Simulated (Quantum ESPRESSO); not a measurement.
# Monolayer H-WS2: surface electronic structure, part 4 of 14

Wanted: the bands by layer, the work function or ionisation potential, and valence spectra of monolayer H-WS2.

What experiments report for this system:
- Spin–orbit splitting, valence band splitting at K: 0.42 eV (k-resolved PEEM (microARPES), EDC fits; transferred single layer on hBN flake, annealed in UHV). “Imaging microscopic electronic contrasts at the interface of single-layer WS2 with oxide and boron nitride substrates”, 2019, arxiv:1903.10400.
- Band energy, valence band maximum at K above the local valence band maximum at Gamma: 0.2 eV (k-resolved PEEM (microARPES), EDC fits; transferred single layer; same offset found on SiO2, TiO2 and hBN; one value quoted for all three substrates (hBN, SiO2, TiO2); bands strongly broadened on the oxides). “Imaging microscopic electronic contrasts at the interface of single-layer WS2 with oxide and boron nitride substrates”, 2019, arxiv:1903.10400.
- Band energy, top valence band at Gamma, binding energy below Fermi level: 1.91 eV (nanoARPES, EDC fit; single-layer region of CVD island on bilayer graphene/SiC; 300 K; Additional peak between bilayer WS2 bands, attributed to a single-layer region; energy relative to Fermi level depends on substrate and doping). “Nanoscale patterning of quasiparticle band alignment”, 2019, arxiv:1903.05345.

Quantum ESPRESSO 7.5; DFT, PBEsol, plane waves, ultrasoft GBRV pseudopotentials, scalar-relativistic (the session's first sound run).

So far, gap on the k-mesh (eV): step 2 (the crystal that the slab is cut from) 1.45; step 3 (relaxation) 1.97.

### 6. Projected DOS and spectra

projwfc.x splits the states by atom and shell, which the spectra need, since each shell has its own cross section.

Contents of projwfc.in:

```
&projwfc
  prefix = 'pes'
  outdir = './tmp'
  filpdos = 'pes'
  ngauss = 0
  degauss = 0.00882
  DeltaE = 0.05
  Emin = -28.33
  Emax = 13.67
/
```

Launch:

```sh
OMP_NUM_THREADS=1 mpirun -n 4 projwfc.x -in projwfc.in > projwfc.out
```

The program printed:

```text
[banner, memory and clock lines left out]
Program PROJWFC v.7.5 starts

          URL

     ./tmp/pes.save/

     IMPORTANT: XC functional enforced from input :
     Exchange-correlation= PBESOL
                           (   1   4  10   8   0   0   0)
     Any further DFT definition will be discarded
     Please, verify this is what you really want

     negative rho (up, down):  6.772E-02 0.000E+00

     Gaussian broadening (read from input): ngauss,degauss=   0    0.008820

     Calling projwave ....
     one sub-group per band group will be used

     linear algebra parallelized on   4 procs

  Problem Sizes
  natomwfc =           21
  nx       =           11
  nbnd     =           21
  nkstot   =           19
  npwx     =         1147
  nkb      =           62

     Atomic states used for projection
     (read from pseudopotential files):

     state #   1: atom   1 (S  ), wfc  1 (l=0 m= 1)
     state #   2: atom   1 (S  ), wfc  2 (l=1 m= 1)
     state #   3: atom   1 (S  ), wfc  2 (l=1 m= 2)
     state #   4: atom   1 (S  ), wfc  2 (l=1 m= 3)
     state #   5: atom   2 (W  ), wfc  1 (l=0 m= 1)
     state #   6: atom   2 (W  ), wfc  2 (l=1 m= 1)
     state #   7: atom   2 (W  ), wfc  2 (l=1 m= 2)
     state #   8: atom   2 (W  ), wfc  2 (l=1 m= 3)
     state #   9: atom   2 (W  ), wfc  3 (l=2 m= 1)
     state #  10: atom   2 (W  ), wfc  3 (l=2 m= 2)
     state #  11: atom   2 (W  ), wfc  3 (l=2 m= 3)
     state #  12: atom   2 (W  ), wfc  3 (l=2 m= 4)
     state #  13: atom   2 (W  ), wfc  3 (l=2 m= 5)
     state #  14: atom   2 (W  ), wfc  4 (l=0 m= 1)
     state #  15: atom   2 (W  ), wfc  5 (l=1 m= 1)
     state #  16: atom   2 (W  ), wfc  5 (l=1 m= 2)
     state #  17: atom   2 (W  ), wfc  5 (l=1 m= 3)
     state #  18: atom   3 (S  ), wfc  1 (l=0 m= 1)
     state #  19: atom   3 (S  ), wfc  2 (l=1 m= 1)
     state #  20: atom   3 (S  ), wfc  2 (l=1 m= 2)
     state #  21: atom   3 (S  ), wfc  2 (l=1 m= 3)

 k =   0.0000000000  0.0000000000  0.0000000000
==== e(   1) =   -73.74955 eV ====
     psi = 0.969*[#   5]+0.009*[#   2]+0.009*[#  19]+0.008*[#  14]+0.002*[#   9]
          +0.002*[#   1]+0.002*[#  18]
    |psi|^2 = 1.000
==== e(   2) =   -38.05061 eV ====
     psi = 0.973*[#   6]+0.009*[#  15]+0.004*[#   2]+0.004*[#  19]+0.004*[#   1]
          +0.004*[#  18]
    |psi|^2 = 1.000
==== e(   3) =   -37.81492 eV ====
     psi = 0.483*[#   7]+0.483*[#   8]+0.016*[#  16]+0.016*[#  17]
    |psi|^2 = 1.000
==== e(   4) =   -37.81492 eV ====
     psi = 0.483*[#   7]+0.483*[#   8]+0.016*[#  16]+0.016*[#  17]
    |psi|^2 = 1.000
==== e(   5) =   -14.86207 eV ====
     psi = 0.412*[#  14]+0.276*[#   1]+0.276*[#  18]+0.014*[#   5]+0.011*[#   2]
          +0.011*[#  19]
    |psi|^2 = 0.999
==== e(   6) =   -13.16776 eV ====
     psi = 0.425*[#  15]+0.277*[#   1]+0.277*[#  18]+0.018*[#   6]
    |psi|^2 = 0.999
==== e(   7) =    -6.47972 eV ====
     psi = 0.319*[#   9]+0.245*[#   2]+0.245*[#  19]+0.055*[#   1]+0.055*[#  18]
          +0.050*[#  14]+0.015*[#   5]
    |psi|^2 = 0.985
==== e(   8) =    -2.65436 eV ====
     psi = 0.331*[#  12]+0.331*[#  13]+0.081*[#   3]+0.081*[#   4]+0.081*[#  20]
          +0.081*[#  21]+0.001*[#  16]+0.001*[#  17]
    |psi|^2 = 0.989
==== e(   9) =    -2.65436 eV ====
     psi = 0.331*[#  12]+0.331*[#  13]+0.081*[#   3]+0.081*[#   4]+0.081*[#  20]
          +0.081*[#  21]+0.001*[#  16]+0.001*[#  17]
    |psi|^2 = 0.989
==== e(  10) =    -2.16284 eV ====
     psi = 0.488*[#   2]+0.488*[#  19]+0.010*[#  15]+0.008*[#   6]
    |psi|^2 = 0.994
==== e(  11) =    -1.34496 eV ====
     psi = 0.262*[#  10]+0.262*[#  11]+0.115*[#   3]+0.115*[#   4]+0.115*[#  20]
          +0.115*[#  21]
    |psi|^2 = 0.985
==== e(  12) =    -1.34496 eV ====
     psi = 0.262*[#  10]+0.262*[#  11]+0.115*[#   3]+0.115*[#   4]+0.115*[#  20]
          +0.115*[#  21]
    |psi|^2 = 0.985
==== e(  13) =    -0.11372 eV ====
     psi = 0.601*[#   9]+0.175*[#   2]+0.175*[#  19]+0.008*[#   1]+0.008*[#  18]

    |psi|^2 = 0.969
==== e(  14) =     3.21052 eV ====
     psi = 0.218*[#  10]+0.218*[#  11]+0.130*[#   3]+0.130*[#   4]+0.130*[#  20]
          +0.130*[#  21]
    |psi|^2 = 0.956
==== e(  15) =     3.21052 eV ====
     psi = 0.218*[#  10]+0.218*[#  11]+0.130*[#   3]+0.130*[#   4]+0.130*[#  20]
          +0.130*[#  21]
    |psi|^2 = 0.956
==== e(  16) =     3.35653 eV ====
     psi = 0.163*[#   3]+0.163*[#   4]+0.163*[#  20]+0.163*[#  21]+0.158*[#  12]
          +0.158*[#  13]+0.009*[#  16]+0.009*[#  17]
    |psi|^2 = 0.987
[...]
psi = 0.163*[#   3]+0.163*[#   4]+0.163*[#  20]+0.163*[#  21]+0.158*[#  12]
          +0.158*[#  13]+0.009*[#  16]+0.009*[#  17]
[...]
psi = 0.088*[#  14]+0.028*[#   1]+0.028*[#  18]+0.018*[#   9]+0.009*[#   2]
          +0.009*[#  19]
[...]
psi = 0.072*[#  15]+0.024*[#   1]+0.024*[#  18]
[...]
psi = 0.335*[#  14]+0.097*[#   1]+0.097*[#  18]+0.034*[#   2]+0.034*[#  19]
          +0.012*[#   9]
[...]
psi = 0.026*[#  14]+0.009*[#   9]+0.006*[#   1]+0.006*[#  18]+0.003*[#   2]
          +0.003*[#  19]
[...]
k =   0.0000000000  0.0962250449  0.0000000000
[...]
+0.002*[#  14]+0.002*[#   9]
[...]
+0.004*[#  18]
[...]
psi = 0.483*[#   7]+0.483*[#   8]+0.015*[#  16]+0.015*[#  17]
[...]
+0.016*[#   5]+0.010*[#   2]+0.010*[#  19]+0.001*[#   3]+0.001*[#   4]
          +0.001*[#  20]+0.001*[#  21]+0.001*[#   9]
[...]
+0.005*[#  11]
[...]
+0.050*[#  14]+0.014*[#   5]+0.002*[#  12]+0.002*[#  13]
[...]
+0.083*[#  21]+0.018*[#  14]+0.007*[#   1]+0.007*[#  18]+0.002*[#  16]
          +0.002*[#  17]
[...]
+0.086*[#  21]+0.004*[#  16]+0.004*[#  17]
[...]
+0.029*[#   4]+0.029*[#  20]+0.029*[#  21]+0.017*[#  15]+0.004*[#   6]

[...]
+0.117*[#  21]
[...]
+0.102*[#   4]+0.102*[#  20]+0.102*[#  21]+0.004*[#   6]
[...]
+0.008*[#  16]+0.008*[#  17]+0.008*[#  12]+0.008*[#  13]+0.003*[#   3]
          +0.003*[#   4]+0.003*[#  20]+0.003*[#  21]
[...]
+0.143*[#  21]+0.012*[#   2]+0.012*[#  19]+0.010*[#  14]+0.009*[#   9]
          +0.009*[#   1]+0.009*[#  18]+0.001*[#  16]+0.001*[#  17]
[...]
+0.104*[#  21]+0.021*[#   1]+0.021*[#  18]+0.009*[#  15]+0.005*[#   2]
          +0.005*[#  19]
[...]
+0.008*[#   4]+0.008*[#  20]+0.008*[#  21]+0.002*[#   9]
[...]
k =   0.0000000000  0.2886751347  0.0000000000
[...]
+0.002*[#   9]+0.001*[#   1]+0.001*[#  18]
[...]
+0.002*[#   3]+0.002*[#   4]+0.002*[#  20]+0.002*[#  21]
[...]
+0.001*[#   4]+0.001*[#  20]+0.001*[#  21]
[...]
+0.004*[#   8]+0.004*[#   9]
[...]
+0.003*[#   7]+0.003*[#   8]
[...]
+0.131*[#  21]+0.023*[#  16]+0.023*[#  17]
[...]
+0.005*[#  10]+0.005*[#  11]
[...]
+0.014*[#  17]+0.013*[#   1]+0.013*[#  18]+0.011*[#  14]
[...]
+0.008*[#   1]+0.008*[#  18]+0.004*[#  16]+0.004*[#  17]
[...]
+0.105*[#  21]+0.006*[#  16]+0.006*[#  17]
[...]
+0.003*[#  20]+0.003*[#  21]+0.002*[#   5]
[...]
k =   0.0000000000  0.3849001796  0.0000000000
[...]
+0.001*[#  12]+0.001*[#  13]
[...]
+0.002*[#   1]+0.002*[#  18]+0.001*[#   2]+0.001*[#  19]
[...]
+0.005*[#  21]+0.004*[#   9]
[...]
+0.001*[#   2]+0.001*[#  19]
[...]
+0.015*[#  18]+0.003*[#   6]
[...]
+0.007*[#  16]+0.007*[#  17]+0.005*[#   1]+0.005*[#  18]
[...]
+0.008*[#  20]+0.008*[#  21]+0.003*[#  12]+0.003*[#  13]
[...]
psi = 0.041*[#  15]+0.002*[#   1]+0.002*[#  18]
[...]
k =   0.0000000000  0.4811252245  0.0000000000
[...]
+0.006*[#  19]+0.002*[#   1]+0.002*[#  18]+0.001*[#  14]
[...]
+0.008*[#  16]+0.008*[#  17]+0.003*[#   1]+0.003*[#  18]
[...]
+0.004*[#   2]+0.004*[#  19]+0.003*[#  10]+0.003*[#  11]
[...]
k =   0.0000000000 -0.5773502694  0.0000000000
[...]
+0.004*[#  19]+0.004*[#   1]+0.004*[#  18]+0.002*[#  14]
[...]
k =   0.0833333333  0.1443375675  0.0000000000
[...]
psi = 0.484*[#   7]+0.484*[#   8]+0.014*[#  16]+0.014*[#  17]
[...]
k =   0.0833333333  0.2405626124  0.0000000000
[...]
k =   0.0833333333  0.3367876573  0.0000000000
[...]
k =   0.0833333333  0.4330127022  0.0000000000
[...]
k =   0.0833333333  0.5292377471  0.0000000000
[...]
k =   0.1666666667  0.2886751350  0.0000000000
[...]
k =   0.1666666667  0.3849001799  0.0000000000
[...]
k =   0.1666666667  0.4811252248  0.0000000000
[...]
k =   0.1666666667  0.5773502697  0.0000000000
[...]
k =   0.2500000000  0.4330127025  0.0000000000
[...]
+0.003*[#   4]+0.003*[#  20]+0.003*[#  21]
[...]
+0.003*[#  17]+0.002*[#   1]+0.002*[#  18]+0.002*[#  14]
[...]
+0.002*[#   2]+0.002*[#  19]+0.002*[#   1]+0.002*[#  18]
[...]
+0.005*[#  17]+0.002*[#   1]+0.002*[#  18]+0.002*[#  14]
[...]
+0.005*[#  16]+0.005*[#  17]+0.003*[#   1]+0.003*[#  18]
[...]
+0.018*[#  19]+0.016*[#   5]+0.006*[#   9]
[...]
k =   0.2500000000  0.5292377474  0.0000000000
[...]
+0.003*[#  21]+0.002*[#  16]+0.002*[#  17]
[...]
+0.002*[#  10]+0.002*[#  11]+0.002*[#   7]+0.002*[#   8]
[...]
+0.016*[#  15]+0.002*[#   6]
[...]
+0.007*[#   2]+0.007*[#  19]
[...]
+0.003*[#  16]+0.003*[#  17]
[...]
+0.103*[#  21]+0.001*[#   1]+0.001*[#  18]+0.001*[#  15]
[...]
+0.003*[#   3]+0.003*[#   4]+0.003*[#  20]+0.003*[#  21]
[...]
+0.012*[#   5]+0.006*[#   2]+0.006*[#  19]
[...]
+0.011*[#  19]+0.005*[#   1]+0.005*[#   9]+0.005*[#  18]+0.004*[#   5]
          +0.001*[#   7]+0.001*[#   8]
[...]
+0.001*[#   1]+0.001*[#  18]
[...]
+0.013*[#  12]+0.013*[#  13]+0.010*[#   2]+0.010*[#  19]+0.003*[#   3]
          +0.003*[#   4]+0.003*[#  20]+0.003*[#  21]+0.002*[#   9]
[...]
k =   0.3333333333  0.5773502700  0.0000000000
[...]
+0.003*[#  21]
[...]
+0.004*[#  18]+0.003*[#  12]+0.003*[#  13]
[...]
+0.003*[#  13]+0.003*[#  20]+0.003*[#  21]
[...]
+0.005*[#  21]
[...]
+0.043*[#  13]+0.013*[#  10]+0.013*[#  11]+0.007*[#   2]+0.007*[#  19]
          +0.006*[#   7]+0.006*[#   8]
[...]
+0.009*[#  17]+0.006*[#  12]+0.006*[#  13]+0.003*[#   2]+0.003*[#  19]

[...]
+0.135*[#  21]
[...]
+0.161*[#   9]+0.004*[#   5]
[...]
+0.099*[#  17]+0.068*[#  12]+0.068*[#  13]+0.007*[#   7]+0.007*[#   8]

[...]
+0.071*[#  18]+0.013*[#  16]+0.013*[#  17]+0.005*[#   7]+0.005*[#   8]

[...]
+0.009*[#   6]
[...]
+0.050*[#  18]
[...]
psi = 0.357*[#  12]+0.357*[#  13]+0.061*[#   3]+0.061*[#   4]+0.061*[#  20]
          +0.061*[#  21]+0.017*[#  16]+0.017*[#  17]
[...]
==== e(  14) =     2.22948 eV ====
     psi = 0.790*[#   9]+0.102*[#  14]+0.019*[#   3]+0.019*[#   4]+0.019*[#  20]
          +0.019*[#  21]
    |psi|^2 = 0.968
==== e(  15) =     3.36680 eV ====
     psi = 0.226*[#  10]+0.226*[#  11]+0.105*[#   3]+0.105*[#   4]+0.105*[#  20]
          +0.105*[#  21]
    |psi|^2 = 0.872
==== e(  16) =     4.35249 eV ====
     psi = 0.306*[#  12]+0.306*[#  13]+0.159*[#   2]+0.159*[#  19]+0.013*[#   1]
          +0.013*[#  18]+0.004*[#  16]+0.004*[#  17]
    |psi|^2 = 0.964
==== e(  17) =     6.06755 eV ====
     psi = 0.281*[#  10]+0.281*[#  11]+0.156*[#   2]+0.156*[#  19]+0.060*[#   1]
          +0.060*[#  18]
    |psi|^2 = 0.991
==== e(  18) =     6.73213 eV ====
     psi = 0.389*[#  14]+0.049*[#   3]+0.049*[#   4]+0.049*[#  20]+0.049*[#  21]
          +0.029*[#   9]+0.014*[#   5]
    |psi|^2 = 0.628
==== e(  19) =     7.38287 eV ====
     psi = 0.171*[#  16]+0.171*[#  17]+0.043*[#  12]+0.043*[#  13]+0.013*[#   3]
          +0.013*[#   4]+0.013*[#  20]+0.013*[#  21]+0.001*[#   7]+0.001*[#   8]

    |psi|^2 = 0.481
==== e(  20) =     9.45319 eV ====

    |psi|^2 = 0.001
==== e(  21) =    10.76031 eV ====
     psi = 0.215*[#  16]+0.215*[#  17]+0.024*[#  12]+0.024*[#  13]+0.021*[#   1]
          +0.021*[#  18]+0.011*[#   2]+0.011*[#  19]+0.002*[#   7]+0.002*[#   8]

    |psi|^2 = 0.544

Lowdin Charges:

     Atom #   1: total charge =   5.6338, s =  1.5394,
     Atom #   1: total charge =   5.6338, p =  4.0944, pz=  1.4963, px=  1.2991, py=  1.2991,
     Atom #   1: total charge =   5.6338, d =  0.0000, dz2=  0.0000, dxz=  0.0000, dyz=  0.0000, dx2-y2=  0.0000, dxy=  0.0000,
     Atom #   2: total charge =  14.5870, s =  2.4302,
     Atom #   2: total charge =  14.5870, p =  7.2766, pz=  2.4346, px=  2.4210, py=  2.4210,
     Atom #   2: total charge =  14.5870, d =  4.8802, dz2=  1.0782, dxz=  0.9128, dyz=  0.9128, dx2-y2=  0.9882, dxy=  0.9882,
     Atom #   3: total charge =   5.6338, s =  1.5394,
     Atom #   3: total charge =   5.6338, p =  4.0944, pz=  1.4963, px=  1.2991, py=  1.2991,
     Atom #   3: total charge =   5.6338, d =  0.0000, dz2=  0.0000, dxz=  0.0000, dyz=  0.0000, dx2-y2=  0.0000, dxy=  0.0000,
     Spilling Parameter:   0.0056
```

Run time: 1.3 s. Hardware: 4 MPI ranks of Intel Xeon 6975P-C (Granite Rapids), shared host.

Numbers from this step:

```yaml
zero_of_energy: valence-band maximum
gap_from_the_dos_mesh: 1.967 eV
share_of_occupied_states_in_no_projected_shell: 0.0078 of the occupied states in the window
```

The DOS has structure finer than the step of the table below, so its rows give means over 1 eV, whole bins alone (the curve runs from -16.8 to 5.85 eV). Peaks (eV: height): total -4.5: 4.84, -3.7: 4.30, -2.1: 4.34, 2.9: 4.86; S 3p -4.5: 2.62, -3.7: 2.63, -2.1: 2.97, -1.4: 2.01; W 5d -4.5: 1.33, -0.9: 1.5, 2.9: 2.91, 3.3: 2.40; S 3s -12.5: 3.08, -4.5: 0.46; W 6p -13.7: 0.270, -13.1: 0.680, -12.7: 0.650, -3.7: 0.273.

Table of DOS by E, zero at the valence-band maximum; means over each step; values in states/eV/cell:

```csv
E (eV),total,S 3p,W 5d,S 3s,W 6p,W 6s
-16,0,0,0,0,0,0
-15,0.221,0.00621,0.00135,0.115,0.0299,0.0689
-14,0.527,0.0181,0.0139,0.274,0.134,0.0862
-13,2.31,0.0424,0.230,1.49,0.480,0.0598
-12,0.945,0.0113,0.165,0.695,0.0695,0.00439
-11,0,0,0,0,0,0
-10,0,0,0,0,0,0
-9,0,0,0,0,0,0
-8,0,0,0,0,0,0
-7,0.267,0.152,0.0534,0.0110,0.0185,0.0292
-6,2.09,1.17,0.629,0.0665,0.0796,0.125
-5,1.64,0.959,0.420,0.111,0.0850,0.0454
-4,2.58,1.48,0.739,0.145,0.131,0.0574
-3,1.97,1.12,0.706,0.0249,0.0909,0.0125
-2,2.79,1.93,0.630,0.0926,0.104,0.00992
-1,2.17,1.05,0.965,0.0300,0.0804,0.0124
0,0.495,0.149,0.317,0.00424,0.0140,0.00434
1,0,0,0,0,0,0
2,1.08,0.403,0.590,0.0127,0.00589,0.0189
3,3.53,1.08,2.12,0.0858,0.0414,0.0301
4,1.95,0.616,1.07,0.0685,0.0303,0.0176
5,1.59,0.539,0.593,0.0692,0.0131,0.0465
```

This run's widths, added to any smearing of the DOS itself: Gaussian 0.45 eV, Lorentzian 0.2 eV. Intensity against binding energy, zero at the valence-band maximum; values in % of the maximum within 13 eV:

```csv
binding energy (eV),21.2 eV,150 eV,1486.7 eV,5950 eV,8047.8 eV
-1.0,2.04,1.30,1.28,1.08,0.969
-0.5,4.44,2.39,2.82,2.43,2.17
0.0,23.5,9.66,15.3,13.5,12.1
0.5,75.4,32.1,48.9,43.0,38.4
1.0,88.8,51.4,54.9,46.5,41.5
1.5,70.0,71.6,37.3,27.2,24.2
2.0,97.0,98.6,53.4,39.7,35.5
2.5,78.5,67.9,45.3,35.5,31.7
3.0,69.7,52.9,40.7,32.8,29.3
3.5,97.5,79.5,56.3,44.8,40.1
4.0,65.9,58.6,40.6,33.0,30.2
4.5,86.8,83.2,57.8,48.5,45.2
5.0,45.5,43.3,27.9,22.5,20.7
5.5,67.0,56.4,39.7,32.2,29.3
6.0,69.1,58.3,41.9,35.3,32.8
6.5,32.7,31.2,20.1,17.3,16.6
7.0,7.75,7.65,4.82,4.15,3.97
7.5,2.24,2.17,1.50,1.29,1.21
8.0,1.31,1.34,0.972,0.841,0.794
8.5,0.915,1.02,0.775,0.683,0.650
9.0,0.689,0.886,0.702,0.634,0.609
9.5,0.544,0.855,0.712,0.660,0.641
10.0,0.443,0.926,0.812,0.771,0.757
10.5,0.370,1.15,1.06,1.03,1.02
11.0,0.314,1.74,1.67,1.65,1.64
11.5,-,3.76,3.75,3.72,3.71
12.0,-,24.2,24.9,24.6,24.5
12.5,-,95.1,96.9,96.7,96.5
13.0,-,66.2,64.4,66.0,66.9
13.5,-,27.3,25.5,27.2,28.1
14.0,-,15.1,14.0,15.5,16.4
14.5,-,11.9,10.9,12.5,13.5
15.0,-,6.42,5.89,6.94,7.51
15.5,-,1.40,1.29,1.44,1.52
16.0,-,0.675,0.624,0.660,0.680
16.5,-,0.466,0.429,0.444,0.453
```

Maxima picked by a test of local sharpness, so broad peaks and shoulders can be missing; peaks within 0.45 eV of a curve's cut are left out. Valence peaks, by row:

```csv
photon energy (eV),binding energy (eV),height (% of the maximum within 13 eV),main shell,its share (%)
21.2,5.777,78.81,W 5d,60.24
21.2,4.427,88.47,W 5d,57.41
21.2,3.527,98.63,W 5d,59
21.2,2.077,100,W 5d,49.78
21.2,0.8269,93.59,W 5d,78.03
150,12.58,98.58,S 3s,94.75
150,5.777,64.52,S 3p,87.17
150,4.477,84.57,S 3p,79.92
150,3.577,81.2,S 3p,89
150,2.077,100,S 3p,90.3
1487,12.58,100,S 3s,78.71
1487,5.777,47.39,W 5d,70.9
1487,4.477,58.85,W 5d,60.87
1487,3.527,56.93,W 5d,72.31
1487,2.127,55.78,W 5d,63.99
1487,0.8269,59.71,W 5d,86.51
5950,12.58,100,S 3s,77.97
5950,5.777,39.37,W 5d,79.61
5950,4.477,49.39,W 5d,67.67
5950,3.527,45.21,W 5d,84.95
5950,2.127,41.9,W 5d,79.48
5950,0.7769,51.91,W 5d,93.32
8048,12.58,100,S 3s,79.22
8048,5.777,36.14,W 5d,76.97
8048,4.477,46.03,W 5d,64.44
8048,3.527,40.49,W 5d,84.19
8048,2.127,37.52,W 5d,78.77
8048,0.7769,46.31,W 5d,92.83
```

(Continued in part 5 of 14.)

[Logs are printed without paths, hosts, clocks, repeated set-up lines and the standing remarks that a program may print on its own settings, such as how far it seeks lower states.]

[Hosts, paths, dates, database ids (printed as entryN), source tags and the programs' standing remarks are cut or masked in the printed files.]

[Maps of the electrostatic potential energy from the unnamed code leave out the sawtooth potential of an applied field or a dipole correction, so their vacuum need not be flat; work functions include it.]
